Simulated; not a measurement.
# The vacancy V_Al in Al2O3 (R-3c) at charge +1, part 2 of 2

How does the lattice of Al2O3 (R-3c) respond to V_Al at charge +1, and which states lie at the filling edge? The model is a cell of 80 host atoms with 1 Al taken out.

Plane-wave PAW DFT, PBEsol; relaxation and single points of a defect supercell at fixed charge in a uniform background.

So far: Set-up; Geometry, PBEsol.

## Step 3: Levels and charges at this geometry

Level of this step: plane-wave PAW DFT, PBEsol; single point of a charged defect supercell on the structure relaxed with PBEsol.

Defect states can disperse in a cell of this size, so the energy is taken again at a 2×2×2 shifted mesh, on the relaxed structure. This run also reports how far each state near the gap is spread.

The sampling is now a 2×2×2 shifted mesh.

qp1.point/input.yaml reads:

```yaml
crystal:
  checkpoint: "../qp1.relax_smeared.run"
  host: checkpoint
total_charge: 1
basis:
  ecutwfc: 420
  xc_grid: 2
hamiltonian:
  xc: pbesol
kpoints:
  mp_grid: { grid: [2, 2, 2], shift: [0.5, 0.5, 0.5] }
scf:
  occupations: { method: fermi_dirac, width: 0.01 }
  max_iter: 60
output:
  forces: true
  eigenvalues: true
  charged_corrections:
    epsilon: [3.3, 3.3, 3.26]
    static_epsilon: [9.72, 9.72, 11.81]
    defect_position: [0.426048, 0.426048, 0.426048]
  eigenstates: { localisation: true }
  populations: true
checkpoint:
  read: "../qp1.relax_smeared.run"
  write: "../qp1.point.run"
  compress: false
  write_wavefunctions: false
  write_every: 100000
```

Run with:

```console
dft run input.yaml --threads 8 --pin off --max-ram 22609MiB --backend cpu --events-out ev --progress --plain --runs-dir out
```

Numbers of over 12 decimals in the logs are rounded to 6 here.

Log:

```text
[...]
crystal.checkpoint: the structure is that of <dir>, a `relax` run, at its step 6: its result, under pbesol at a charge of 1 e; 79 atoms read, 0 with a starting moment; crystal.structure_sha256 for this input is
[...]
Crystal: 79 atoms, lattice volume = 684.980 Å³
Basis set: ecut = 420 eV, 13367 PW (Γ), exchange–correlation on 144×144×144 points (8 copies of the dense FFT grid, shifted against one another)
Bands: 269, of which v1, the nominal top of the filled ones, is band 190 counted from 1 (189 counted from 0)
Symmetry: 1 space group operations
[...]
k-points: 4 of 8 (time reversal used)
[...]
Stability of the state it starts from, as read at its close in the unpolarized treatment: not read negative (Ritz values of 1 − χ₀K, real part plus size of imaginary part, from 1.2 to 1.2, by its mixing steps under no symmetry)
[...]
iter 1 solved again at ethr=2.68e-4 eV; its pass at ethr=3.10e-3 eV (dr2=1.02e0 eV) is discarded
[...]
SCF iter  11: F=-43300.821611 eV  HF=-43300.821611 eV  |F-HF|=8.79e-9  |Δ(HF+E_count)|=  8.59e-10  Δρ=1.21e-6  dr2=1.17e-8  ethr=2.63e-11  ⟨swp⟩=3.0  Hψ=2275  notcnv=0
SCF 1 converged in 11 iterations: F = -43300.821611 eV  dr2 = 1.17e-8
[...]
SCF converged after 11 iterations
Free energy (F): -43300.821611 eV
[...]
Internal energy: -43300.808535 eV  (E = F + TS)
E sigma→0 (E₀):  -43300.815073 eV
Entropy (-TS):   -0.013076 eV (-0.166 meV/atom)
Fermi energy:    7.225824 eV
[...]
--- Forces (eV/Å), atoms counted from 1 ---
  atom   1  Al     0.00080752    -0.00381903     0.01103951
  atom   2  Al     0.00063086    -0.00122266     0.05311484
  [... 14 atoms left out ...]
  atom  17  O      0.05968586    -0.04699249     0.03126754
  [... 1 atom left out ...]
  atom  19  O     -0.05525152     0.02743678    -0.01288505
  [... 4 atoms left out ...]
  atom  24  O     -0.07300182    -0.02499170     0.03108537
  atom  25  O      0.04846041     0.03472388    -0.01456033
  [... 6 atoms left out ...]
  atom  32  Al     0.04784256    -0.07618073     0.04658115
  [... 13 atoms left out ...]
  atom  46  O      0.01709392     0.07758244     0.02773844
  [... 1 atom left out ...]
  atom  48  O      0.00590996    -0.06507921    -0.01472139
  [... 3 atoms left out ...]
  atom  52  Al     0.03909364     0.08021220     0.04934206
  [... 9 atoms left out ...]
  atom  62  Al    -0.09070816    -0.00581339     0.04795383
  [... 17 atoms left out ...]
  max |Σ_I F_I| component: 2.04e-5 eV/Å
[...]
F Makov-Payne    = n/a  (the rows are of the electrons' constant alone; dft place-levels tells what screens the charge)
[...]
--- Band table (eV) ---
[...]
[... further k-points left out ...]
--- Löwdin populations: 79 sites ---
  site symbol       q [e]
     0     Al      1.7245
     1     Al      1.7277
  [... 14 atoms left out ...]
    16      O      6.6671
  [... 1 atom left out ...]
    18      O      6.6179
  [... 4 atoms left out ...]
    23      O      6.6675
    24      O      6.6177
  [... 6 atoms left out ...]
    31     Al      1.7123
  [... 13 atoms left out ...]
    45      O      6.6676
  [... 1 atom left out ...]
    47      O      6.6174
  [... 3 atoms left out ...]
    51     Al      1.7123
  [... 9 atoms left out ...]
    61     Al      1.7123
  [... 17 atoms left out ...]
  spilling = 0.007917 (of n_electrons = 380.000000)
```

Run time: 49 s. Hardware: 8 threads of Arm Neoverse V2, shared host; peak memory 3.6 GiB.

Under PBEsol at a 2×2×2 shifted mesh the largest force component on this structure is 0.21 eV/Å, so it isn't at rest in these settings.

From eigenstates.tsv, first k-point; energies on the run's zero. The participation number counts the atoms that a state is spread over, of 79; bands count from 0.

```
spin  band  energy (eV)  occupation  participation  largest share on  share
both   184        6.940        2.00           36.2               O25   0.06
both   185        6.972        2.00           42.3                O5   0.04
both   186        7.017        2.00           38.4                O5   0.05
both   187        7.148        2.00           17.1               O46   0.12
both   188        7.199        1.87           15.1               O24   0.13
both   189        7.211        1.63           26.0               O17   0.09
both   190        7.302        0.00           14.0               O19   0.14
both   191        7.338        0.00           16.6               O48   0.12
both   192       13.683        0.00           77.8               O36   0.02
both   193       15.149        0.00           77.5               O14   0.02
both   194       16.168        0.00           65.9              Al71   0.02
```

Valence electrons by atom (Löwdin), nearest atoms first, with the excess over far atoms of the same element, which can also hold differences between inequivalent host sites (the log counts sites from 0):

```
atom  distance from the centre (Å)  electrons  excess
 O25                          2.03      6.618  -0.142
 O19                          2.03      6.618  -0.141
 O48                          2.04      6.617  -0.142
 O24                          2.12      6.667  -0.092
 O46                          2.12      6.668  -0.092
 O17                          2.12      6.667  -0.092
 Al1                          2.55      1.725  -0.002
Al62                          2.70      1.712  -0.014
```

From the caveats of place-levels on the PBEsol run of this state at a 2×2×2 shifted mesh, each cut to its opening words:

- charge +1: it parts from the run at its places by a charge that spreads by about 3.6 Å along one vector (1.4 Å or more is wide), by its potential at epsilon [3.3, 3.3, [...]
- charge +1: its displacements don't fall off away from the defect: farther atoms stand 0.017 Å off the host's places

## Step 4: Results

```yaml
charge: +1
total_moment: none, the run has no spin polarisation
energy_over_the_lowest_state_of_this_charge_uncorrected: 0.37 eV
energy_gained_in_the_first_finished_relaxation_of_this_state_as_set_up: 3.09 eV, from the randomly displaced start
largest_displacement_from_the_ideal_sites: 0.18 Å
atoms_nearest_to_the_centre: O 2.03, O 2.03, O 2.04, O 2.12, O 2.12, O 2.12 Å
states_at_the_filling_edge: filled in part
```

What this shows: At charge +1 the cell relaxes by 3.09 eV from its start (a figure that depends in part on that start) in its first finished relaxation; after the last one (PBEsol) atoms stand up to 0.18 Å from the ideal sites. place-levels (PBEsol) holds charge +1 at 2 μB (lowest) and 0 μB (0.33 eV over the lowest), and puts (+1/0) at 0.00 eV (with band filling) above the valence top, with a gap of 6.03 eV. Another run of this charge, with another spin or start, lies 0.37 eV lower under PBEsol at a 2×2×2 shifted mesh, so this is not the ground state. The energy fell by 3.088 eV from the randomly displaced start; against the sites as typed, O25 ends farthest off, by 0.18 Å, once the mean shift is taken out. Under PBEsol at a 2×2×2 shifted mesh, some levels at the filling edge are filled in part, under a smearing of 0.01 eV. Fixed occupations did not converge here, and a width of 0.01 eV did. Limits: PBEsol makes the gap too small and tends to spread out bound carriers; force components of up to 0.21 eV/Å remain in a run at the final settings.

[Logs are printed without paths, hosts, clocks, repeated set-up lines and the standing remarks that a program may print on its own settings, such as how far it seeks lower states.]

[Hosts, paths, dates, database ids (printed as entryN), source tags and the programs' standing remarks are cut or masked in the printed files.]

[A defect's name tells the site on which it was built; relaxed atoms can leave that site.]

[For some hosts the program warned that the k-mesh of the response run may be too coarse for force constants and the static dielectric constant; such warnings are not shown here.]
